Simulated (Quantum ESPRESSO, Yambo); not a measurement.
# A GW chain in Yambo: AlP (F-43m), part 2 of 2

Aim: the G0W0 gap of AlP (F-43m) on PBE, step by step.

Quantum ESPRESSO 7.5 and Yambo 5.3.0; PBE and many-body steps on it, plane waves. Known limits of the many-body steps: not at the basis limit; coarse k mesh.

So far. Step 2 (Ground state): The gap is indirect, with the least direct gap 1.64 eV higher. Step 3 (Bands along the symmetry lines): The gap is 1.587 eV, as in the run before at this level.

## 4. Empty states on the mesh, 4×4×4 mesh, 97 bands

Level of this step: DFT, PBE, plane waves, norm-conserving pseudopotentials (Quantum ESPRESSO).

The sums over transitions need many empty states on a uniform mesh; this step solves for them.

pw.in reads:

```
&control
  calculation = 'nscf'
  prefix = 'x'
  outdir = 'o'
  pseudo_dir = 'pseudo'
/
&system
  ibrav = 0
  nat = 2
  ntyp = 2
  ecutwfc = 36.0
  nbnd = 97
  force_symmorphic = .true.
/
&electrons
  conv_thr = 1e-9
  electron_maxstep = 80
  diago_full_acc = .true.
  diago_thr_init = 5e-6
/
ATOMIC_SPECIES
  Al 26.982 Al.upf
  P 30.974 P.upf
CELL_PARAMETERS angstrom
  -0.0000000000 2.7364837130 2.7364837130
  2.7364837130 -0.0000000000 2.7364837130
  2.7364837130 2.7364837130 -0.0000000000
ATOMIC_POSITIONS crystal
  Al 0.0000000000 0.0000000000 0.0000000000
  P 0.7500000000 0.7500000000 0.7500000000
K_POINTS automatic
  4 4 4 0 0 0
```

The run is started by

```console
$ OMP_NUM_THREADS=1 mpirun -n 8 pw.x -nk 4 -in pw.in > pw.out
```

What it wrote:

```text
[banner, memory and clock lines left out]
Program PWSCF v.7.5 starts

     Atomic positions and unit cell read from directory:
     o/x.save/

     Message from routine setup:
     using ibrav=0 with symmetry is DISCOURAGED, use correct ibrav instead

     bravais-lattice index     =            0
     lattice parameter (alat)  =       7.3132  a.u.
     unit-cell volume          =     276.5701 (a.u.)^3
     number of atoms/cell      =            2
     number of atomic types    =            2
     number of electrons       =         8.00
     number of Kohn-Sham states=           97
     kinetic-energy cutoff     =      36.0000  Ry
     charge density cutoff     =     144.0000  Ry
     Exchange-correlation= PBE
                           (   1   4   3   4   0   0   0)

     celldm(1)=   7.313188  celldm(2)=   0.000000  celldm(3)=   0.000000
     celldm(4)=   0.000000  celldm(5)=   0.000000  celldm(6)=   0.000000

     crystal axes: (cart. coord. in units of alat)
               a(1) = (  -0.000000   0.707107   0.707107 )
               a(2) = (   0.707107  -0.000000   0.707107 )
               a(3) = (   0.707107   0.707107  -0.000000 )

     reciprocal axes: (cart. coord. in units 2 pi/alat)
               b(1) = ( -0.707107  0.707107  0.707107 )
               b(2) = (  0.707107 -0.707107  0.707107 )
               b(3) = (  0.707107  0.707107 -0.707107 )
     Pseudo is Norm-conserving + core correction, Zval =  3.0
     Generated using ONCVPSP code by D. R. Hamann
     Using radial grid of 1876 points,  6 beta functions with:
     Pseudo is Norm-conserving + core correction, Zval =  5.0
     Generated using ONCVPSP code by D. R. Hamann
     Using radial grid of 1298 points,  6 beta functions with:
     Al                3.00    26.98200     Al( 1.00)
     P                 5.00    30.97400     P ( 1.00)

     24 Sym. Ops. (no inversion) found

   Cartesian axes

     site n.     atom                  positions (alat units)
         1        Al     tau(   1) = (   0.0000000   0.0000000   0.0000000  )
         2        P      tau(   2) = (   1.0606602   1.0606602   1.0606602  )

     number of k points=     8
                       cart. coord. in units 2pi/alat
        k(    1) = (   0.0000000   0.0000000   0.0000000), wk =   0.0312500
        k(    2) = (   0.1767767   0.1767767  -0.1767767), wk =   0.2500000
        k(    3) = (  -0.3535534  -0.3535534   0.3535534), wk =   0.1250000
[...]
k(    7) = (  -0.7071068   0.0000000   0.0000000), wk =   0.0937500
        k(    8) = (  -0.7071068   0.3535534   0.0000000), wk =   0.1875000

     Dense  grid:     7991 G-vectors     FFT dimensions: (  27,  27,  27)

     The potential is recalculated from file :
     o/x.save/charge-density

     Starting wfcs are    8 randomized atomic wfcs +   89 random wfcs

     Band Structure Calculation

     End of band structure calculation

          k = 0.0000 0.0000 0.0000 (   965 PWs)   bands (ev):

    -6.5001   4.9687   4.9687   4.9687   8.1917   9.5167   9.5167   9.5167
    13.7753  13.7753  15.2139  17.2057  17.2057  17.2057  21.1557  28.6538
    28.6538  28.6538  29.8577  29.8577  31.1334  31.1334  31.1334  35.1094
[...]
96.2605

          k = 0.1768 0.1768-0.1768 (   989 PWs)   bands (ev):

[...]
95.0200

          k =-0.3536-0.3536 0.3536 (  1008 PWs)   bands (ev):

[...]
82.7952  86.1769  86.9764  86.9764  88.8998  89.8237  89.8237  90.4065
    90.4065  90.4417  91.4466  94.1767  94.1767  95.3513  95.3513  95.4040
    97.1756

          k = 0.3536 0.0000 0.0000 (   998 PWs)   bands (ev):

     [... further k-points ...]

     highest occupied, lowest unoccupied level (ev):     4.9687    6.5562

     XML data file, pseudopotentials, collected wavefunctions
```

Elapsed: 1.7 s, on 8 MPI ranks of AMD EPYC 7B13 (Zen 3), shared host; peak memory 0.05 GiB; 12 s of CPU time.

Numbers from this step:

| Quantity | Value |
| --- | --- |
| gap | 1.587 eV |
| k of the valence top | 0, 0, 0 |
| k of the conduction bottom | 0, -0.5, -0.5 |
| least direct gap | 3.223 eV |
| k points computed | 8 |
| lowest point of the top converged band, above the valence top | 88.9181 eV |

On this mesh the gap is 1.587 eV.

## 5. Conversion and set-up

This step: Yambo 5.3.0; conversion and set-up on PBE, plane waves, norm-conserving pseudopotentials.

The states are converted to the many-body program's format and the q mesh is built.

The run is started by

```console
$ (cd o/x.save; p2y > p2y.log; mv SAVE ../..); yambo > setup.log
```

What it wrote:

```text
 Yambo, version 5.3.0

 [02] CORE Variables Setup
 =========================

  [02.01] Unit cells
  ==================

  Cell kind             :  FCC
  Atoms in the cell     :  Al  P
  number of Al atoms    :  1
  number of P  atoms    :  1

  List of atomic masses
  Mass of Al    :  26.98200
  Mass of P     :  30.97400

  List of atomic coordinates    : [cc]
  Al1       :  0.000000  0.000000  0.000000  order 1
  P1       :  7.756807  7.756807  7.756807  order 2

  Alat factors          :  5.171205  5.171205  5.171205 [a.u.]
  Direct lattice volume :  276.5701 [a.u.]
  Direct lattice vectors:  A[ 1 ]  A[ 2 ]  A[ 3 ]
   A[ 1 ]: -0.000000  1.000000  1.000000  [iru]
  -0.000000  5.171205  5.171205  [cc]
   A[ 2 ]:  1.000000 -0.000000  1.000000  [iru]
   5.171205 -0.000000  5.171205  [cc]
   A[ 3 ]:  1.000000  1.000000 -0.000000  [iru]
   5.171205  5.171205 -0.000000  [cc]

  Recip. lattice volume :  0.896880 [a.u.]
  Recip. lattice vectors:  B[ 1 ]  B[ 2 ]  B[ 3 ]
   B[ 1 ]: -0.500000  0.500000  0.500000  [iku]
  -0.607517  0.607517  0.607517  [cc]
   B[ 2 ]:  0.500000 -0.500000  0.500000  [iku]
   0.607517 -0.607517  0.607517  [cc]
   B[ 3 ]:  0.500000  0.500000 -0.500000  [iku]
   0.607517  0.607517 -0.607517  [cc]

  [02.02] Symmetries
  ==================

  Inversion symmetry    : yes
  Spatial inversion     : no
  Inversion index       :  25
  K-space Time-reversal : yes
  Magnetic symmetries   : no
  Time-reversal derived K-space symmetries:   25   48
  Group table correct   : yes
  Symmetries units      :  [cc]

   [S  1]:   1.0000      0.30801E-16  0.30801E-16  0.30801E-16   1.0000     -0.30801E-16 -0.30801E-16 -0.30801E-16   1.0000
   [S  2]:  -1.0000     -0.30801E-16  0.30801E-16 -0.30801E-16  -1.0000     -0.30801E-16  0.30801E-16  0.30801E-16   1.0000
   [S  3]:  -1.0000      0.30801E-16 -0.30801E-16 -0.30801E-16   1.0000      0.30801E-16  0.30801E-16 -0.30801E-16  -1.0000
[...]
[S  9]:  0.30801E-16   1.0000      0.30801E-16 -0.30801E-16  0.30801E-16   1.0000       1.0000     -0.30801E-16 -0.30801E-16
   [S 10]:  0.30801E-16  -1.0000     -0.30801E-16 -0.30801E-16 -0.30801E-16  -1.0000       1.0000      0.30801E-16  0.30801E-16
     [... 36 further rows ...]
   [S*47]:   1.0000      0.30801E-16 -0.30801E-16  0.30801E-16 -0.30801E-16  -1.0000     -0.30801E-16   1.0000      0.30801E-16
   [S*48]:   1.0000     -0.30801E-16  0.30801E-16  0.30801E-16  0.30801E-16   1.0000     -0.30801E-16  -1.0000     -0.30801E-16

  [02.03] Reciprocal space
  ========================

  nG shells         :  132
  nG charge         :   7991
  nG WFs            :  1387
  nC WFs            :  1036
  G-vecs. in first 13 shells:  [ Number ]
     1    9   15   27   51   59   65   89  113
   137  169  181  229
  ...
  Shell energy in first 13 shells:  [ mHa ]
[...]
K lattice UC volume  :  0.014014 [a.u.]

  IBZ K-points                                      :   8
  BZ  K-points                                      :   64

  K/Q-points units:
  rlu = crystal or reduced units; cc = cartesian coordinates; iku = interal k-units

  K [1]          [rlu]:  0.000000  0.000000  0.000000
         WF components:   965
  K [2]          [rlu]: -0.42626E-17 -0.42626E-17  0.25000
         WF components:   989
  K [3]          [rlu]:  0.85251E-17  0.85251E-17 -0.50000
         WF components:  1008
  K [4]          [rlu]: -0.21011E-17  0.25000      0.25000
         WF components:   998
  K [5]          [rlu]:  0.16841E-16  0.25000     -0.50000
         WF components:  1012
  [... 2 further k-points ...]
  K [8]          [rlu]:  0.250000 -0.500000 -0.250000
         WF components:  1036

  [02.05] Energies & Occupations
  ==============================

  [X] === General ===
  [X] Electronic Temperature                        :  0.000000  0.000000 [eV K]
  [X] Bosonic    Temperature                        :  0.000000  0.000000 [eV K]
  [X] Finite Temperature mode                       : no
  [X] El. density                                   :  0.19520E+24 [cm-3]
  [X] Fermi Level                                   :  4.968679 [eV]

  [X] === Gaps and Widths ===
  [X] Conduction Band Min                           :  1.587499 [eV]
  [X] Valence Band Max                              :  0.000000 [eV]
  [X] Filled Bands                                  :   4
  [X] Empty Bands                                   :    5   97
  [X] Direct Gap                                    :  3.223037 [eV]
  [X] Direct Gap localized at k                     :  1
  [X] Indirect Gap                                  :  1.587499 [eV]
  [X] Indirect Gap between kpts                     :   1   7
  [X] Last valence band width                       :  2.793080 [eV]
  [X] 1st conduction band width                     :  2.732311 [eV]

  E @ K [1]:  [eV]
   -11.469     -0.24673E-09 -0.18697E-09   0.0000       3.2230       4.5480       4.5480       4.5480
  occ @ K [1]
   2.000000  2.000000  2.000000  2.000000  0.000000  0.000000  0.000000  0.000000
  E @ K [2]:  [eV]
  -10.81724  -3.16364  -0.44034  -0.44034   3.29066   5.13461   5.13461   6.87766
  occ @ K [2]
[...]
E @ K [3]:  [eV]
[...]
occ @ K [3]
[...]
E @ K [4]:  [eV]
[...]
occ @ K [4]
[...]
E @ K [5]:  [eV]
[...]
occ @ K [5]
[...]
[... 2 further k-points ...]
  E @ K [8]:  [eV]
  -9.104890 -4.900865 -3.146784 -2.793080  4.319811  5.897972  6.141726  6.345663
  occ @ K [8]
   2.000000  2.000000  2.000000  2.000000  0.000000  0.000000  0.000000  0.000000

 [03] Transferred momenta grid and indexing
 ==========================================

 IBZ Q-points                                      :   8
 BZ  Q-points                                      :   64

 K/Q-points units:
 rlu = crystal or reduced units; cc = cartesian coordinates; iku = interal k-units

 Q [1]          [rlu]:  0.000000  0.000000  0.000000
 Q [2]          [rlu]: -0.18140E-16 -0.18140E-16  0.25000
 Q [3]          [rlu]:  0.36281E-16  0.36281E-16 -0.50000
[...]
Q [7]          [rlu]: -0.41485E-16 -0.50000     -0.50000
 Q [8]          [rlu]:  0.250000 -0.500000 -0.250000

  [03.01] X indexes
  =================

   [03.01.01] Sigma indexes
   ========================

 [06] Game Over & Game summary
```

## 6. Screening and self-energy, 4×4×4 mesh, 97 bands, screening to 163.3 eV

Now the one-shot GW correction: screening in the RPA, then the self-energy of the levels asked for.

This step: G0W0 on PBE, plane waves, norm-conserving pseudopotentials.

gw1.in reads:

```
HF_and_locXC
gw0
dyson
ppa
em1d
rim_cut
RandQpts= 1000000
RandGvec= 1 RL
EXXRLvcs= 36 Ry
VXCRLvcs= 144 Ry
Chimod= "HARTREE"
% BndsRnXp
 1 | 97 |
%
NGsBlkXp= 12 Ry
% LongDrXp
 1 | 1 | 1 |
%
% GbndRnge
 1 | 97 |
%
DysSolver= "n"
ExtendOut
PPAPntXp= 27.21138 eV
% QPkrange
 1 | 1 | 3 | 6 |
 7 | 7 | 3 | 6 |
%
```

The run is started by

```console
$ OMP_NUM_THREADS=1 mpirun -n 8 yambo -F gw1.in -J gw1 -C gw1 > gw1.log
```

What it wrote:

```text
 Yambo, version 5.3.0

 [02] CORE Variables Setup
 =========================

  [... cell, symmetries and grids as in the set-up ...]

  [02.05] Energies & Occupations
  ==============================

  [X] === General ===
  [X] Electronic Temperature                        :  0.000000  0.000000 [eV K]
  [X] Bosonic    Temperature                        :  0.000000  0.000000 [eV K]
  [X] Finite Temperature mode                       : no
  [X] El. density                                   :  0.19520E+24 [cm-3]
  [X] Fermi Level                                   :  4.968679 [eV]

  [X] === Gaps and Widths ===
  [X] Conduction Band Min                           :  1.587499 [eV]
  [X] Valence Band Max                              :  0.000000 [eV]
  [X] Filled Bands                                  :   4
  [X] Empty Bands                                   :    5   97
  [X] Direct Gap                                    :  3.223037 [eV]
  [X] Direct Gap localized at k                     :  1
  [X] Indirect Gap                                  :  1.587499 [eV]
  [X] Indirect Gap between kpts                     :   1   7
  [X] Last valence band width                       :  2.793080 [eV]
  [X] 1st conduction band width                     :  2.732311 [eV]

 [03] Transferred momenta grid and indexing
 ==========================================

 IBZ Q-points                                      :   8
 BZ  Q-points                                      :   64

 K/Q-points units:
 rlu = crystal or reduced units; cc = cartesian coordinates; iku = interal k-units

 Q [1]          [rlu]:  0.000000  0.000000  0.000000
 Q [2]          [rlu]: -0.18140E-16 -0.18140E-16  0.25000
 Q [3]          [rlu]:  0.36281E-16  0.36281E-16 -0.50000
 Q [4]          [rlu]:  0.20742E-16  0.25000      0.25000
 Q [5]          [rlu]:  0.13669E-16  0.25000      0.50000
 Q [6]          [rlu]:  0.85251E-17  0.25000     -0.25000
 Q [7]          [rlu]: -0.41485E-16 -0.50000     -0.50000
 Q [8]          [rlu]:  0.250000 -0.500000 -0.250000

 [04] Coloumb potential Random Integration (RIM)
 ===============================================

  [04.01] RIM initialization
  ==========================

  * Diagonal components only detected *

  8 x (sBL volume)        :  0.112110 [a.u.]
  sBZ random points       :  1000000
  Points outside the sBZ  :   7999624
  RL volume               :  0.896880 [a.u.]
  Integrated volume       :  0.896922 [a.u.]

  [04.02] RIM integrals
  =====================

  Gamma point sphere radius             :  0.087465 [a.u.]
  Points outside the sphere             :   799635
  [Int_sBZ(q=0) 1/q^2]*(Vol_sBZ)^(-1/3) =:  7.763403
                                 should be <:  7.795600

  Summary of Coulomb integrals for non-metallic bands |Q|[au] RIM/Bare

  Q [1] 0.100000E-4 0.995870 * Q [2] 0.263062 1.064892
  Q [4] 0.303758 1.062895 * Q [6] 0.429579 1.025361
  Q [5] 0.503726 1.018901 * Q [3] 0.526125 1.016443
  Q [7] 0.607517 1.013461 * Q [8] 0.679224 1.010531

 [05] Dipoles
 ============

  [05.01] Setup: observables and procedures
  =========================================

 [06] Dynamic Dielectric Matrix (PPA)
 ====================================

 [SLK-Inversion]  Pools        :  2
 [SLK-Inversion]  BLACS grid   :  2  2

 [WR./gw1//ndb.pp]---------------------------------------------------------------
  Brillouin Zone Q/K grids (IBZ/BZ)                :    8   64    8   64
  RL vectors                                       :  1411 [WF]
  Coulomb cutoff potential                         : none
  Electronic Temperature                           :  0.000000 [K]
  Bosonic    Temperature                           :  0.000000 [K]
  PPA    diel. fun.  energies                      : Perdew, Burke & Ernzerhof(X)+Perdew, Burke & Ernzerhof(C)
  wavefunctions                                    : Perdew, Burke & Ernzerhof(X)+Perdew, Burke & Ernzerhof(C)
  Global Gauge                                     : length
  X matrix size                                    :  229
  X band range                                     :    1   97
  X e/h energy range                               : -1.000000 -1.000000 [eV]
  X Time ordering                                  : R
  X Hxc Kernel                                     : HARTREE
  X Drude frequency                                :  0.000000  0.000000
  X poles                                          :  100.0000 [o/o]
  RL vectors in the sum                            :  1411
  [r,Vnl] included                                 : yes
  Field direction                                  :  0.577350E-5  0.577350E-5  0.577350E-5
  BZ energy Double Grid                            : no
  BZ energy DbGd points                            : 0
  BZ Q point size factor                           : -1.000000
  X Optical Averaged directions                    : none

 [07] Local Exchange-Correlation + Non-Local Fock
 ================================================

 [VXC] Plane waves :   7991
 [EXS] Plane waves :  1037

 QP @ state[ 1 ] K range:  1  1
 QP @ state[ 1 ] b range:   3   6
 QP @ state[ 2 ] K range:   7   7
 QP @ state[ 2 ] b range:   3   6

 [xc] Functional : Perdew, Burke & Ernzerhof(X)+Perdew, Burke & Ernzerhof(C)
 [xc] LIBXC used to calculate xc functional
  PP Number of Atomic Species                      :  2
  NLCC RL compoments                               :   7991
  PP Number of Atomic Species                      :  2
  NLCC RL compoments                               :   7991

 [xc] E_xc :  -2.503454 [Ha]
      E_xc :  -5.006908 [Ry]

  Local XC kind (lXC) : Perdew, Burke & Ernzerhof(X)+Perdew, Burke & Ernzerhof(C)
  Non-Local XC kind (nlXC) : Hartree-Fock

  Corrections @ K [1] :  [eV]
 <3|nlXC|3> = -14.05342 -0.40217E-17 <3|lXC|3> = -11.88841  0.000000
 <4|nlXC|4> = -14.05323 -0.15939E-16 <4|lXC|4> = -11.88841  0.000000
 <5|nlXC|5> = -5.536085 -0.13086E-17 <5|lXC|5> = -10.04539  0.000000
 <6|nlXC|6> = -4.936488  0.91278E-18 <6|lXC|6> = -9.510987  0.000000

  Corrections @ K [7] :  [eV]
 <3|nlXC|3> = -13.95524 -0.86030E-17 <3|lXC|3> = -10.94731  0.000000
 <4|nlXC|4> = -13.95532 -0.20685E-16 <4|lXC|4> = -10.94731  0.000000
 <5|nlXC|5> = -4.516260 -0.26766E-17 <5|lXC|5> = -8.245040  0.23602E-16
 <6|nlXC|6> = -4.985970  0.16673E-17 <6|lXC|6> = -8.972072 -0.47204E-16

 [08] Dyson equation: Newton solver
 ==================================

  [08.01] G0W0 (W PPA)
  ====================

  [  GW  ] Bands range     :    1   97
  [GW/PPA] G damping       :  0.100000 [eV]

  QP @ state[ 1 ] K range:  1  1
  QP @ state[ 1 ] b range:   3   6
  QP @ state[ 2 ] K range:   7   7
  QP @ state[ 2 ] b range:   3   6

   Sc/G bands                                       :    1   97
   Sc/G damping                                     :  0.100000 ev
   Sc bands terminator                              : no
   Sx RL components                                 :  1037

   QP @ state[ 1 ] K range                          :  1  1
   QP @ state[ 1 ] b range                          :   3   6
   QP @ state[ 2 ] K range                          :   7   7
   QP @ state[ 2 ] b range                          :   3   6
   GF energies kind                                 : Perdew, Burke & Ernzerhof(X)+Perdew, Burke & Ernzerhof(C)
   GF WF`s kind                                     : Perdew, Burke & Ernzerhof(X)+Perdew, Burke & Ernzerhof(C)
   Xs energies kind                                 : Perdew, Burke & Ernzerhof(X)+Perdew, Burke & Ernzerhof(C)
   Xs WF`s kind                                     : Perdew, Burke & Ernzerhof(X)+Perdew, Burke & Ernzerhof(C)

 [11] Game Over & Game summary
```

This step gave:

```
G0W0 gap on the points computed              : 2.373 eV
starting gap on the mesh                     : 1.587 eV
k of the valence top                         : 0, 0, 0
k of the conduction bottom                   : 0, -0.5, -0.5
least direct G0W0 gap on the computed points : 4.135 eV
Z at the valence top                         : 0.7740
Z at the conduction bottom                   : 0.8015
```

The gap on the mesh goes from 1.59 eV to 2.37 eV, a correction of +0.79 eV.

Limits: finite bands, cutoff and mesh; coarse k mesh. v1 is the top filled band, c1 the lowest empty one. The levels before and after the correction (eV, zero at the valence-band top of each column):

```tsv
	conduction bottom	valence top
Kohn-Sham	1.59	0.00
G0W0	2.37	0.00
```

```tsv
	level	energy (eV)
Kohn-Sham	Γ v2-v1	0.000
Kohn-Sham	Γ c1	3.223
Kohn-Sham	Γ c2	4.548
Kohn-Sham	(0 -0.5 -0.5) v2-v1	-2.091
Kohn-Sham	(0 -0.5 -0.5) c1	1.587
Kohn-Sham	(0 -0.5 -0.5) c2	2.472
G0W0	Γ v2-v1	0.000
G0W0	Γ c1	4.135
G0W0	Γ c2	5.529
G0W0	(0 -0.5 -0.5) v2-v1	-2.210
G0W0	(0 -0.5 -0.5) c1	2.373
G0W0	(0 -0.5 -0.5) c2	3.392
```

## 7. Where the time went

Times are wall times on the hardware named with each run, good to a factor of about two.

```tsv
step	time	memory (GiB)
ground state	1.3 s	0.05
bands along the symmetry lines	1.5 s	0.05
empty states on the mesh	1.7 s	0.05
```

## 8. Results

```json
{
  "PBE gap": "1.59 eV, indirect",
  "G0W0 gap on the mesh": "2.37 eV",
  "GW settings": "4×4×4 mesh, 97 bands, screening to 163.3 eV, Godby-Needs plasmon pole",
  "known limits": "not at the basis limit; coarse k mesh"
}
```

G0W0 moves the gap on the mesh from 1.59 eV to 2.37 eV (+0.79 eV), with Z of 0.77 and 0.80 at the edges. Only 2 of the mesh's irreducible points were corrected, so a valley elsewhere could overtake. The dearest step here is «screening and self-energy». Bands and cutoff are finite, so the gap is not at the basis limit. The miss can reach some tenths of an eV and take either sign; the mesh is an error of its own. In the G0W0 run levels were corrected at 2 k points alone, so a gap called «on the mesh» is the least over those, and an edge elsewhere would be missed. The 4×4×4 mesh is coarse for this cell, which bears on the long-range parts of exchange and screening.

[Paths, hosts, dates, memory and timing lines, banners, echoed tables and standing remarks are left out of the program output.]

[Logs are printed without paths, hosts, clocks, repeated set-up lines and the standing remarks that a program may print on its own settings, such as how far it seeks lower states.]

[Runs of the session that timed out or met a known fault of the program may be left out.]

[Hosts, paths, dates, database ids (printed as entryN), source tags and the programs' standing remarks are cut or masked in the printed files.]
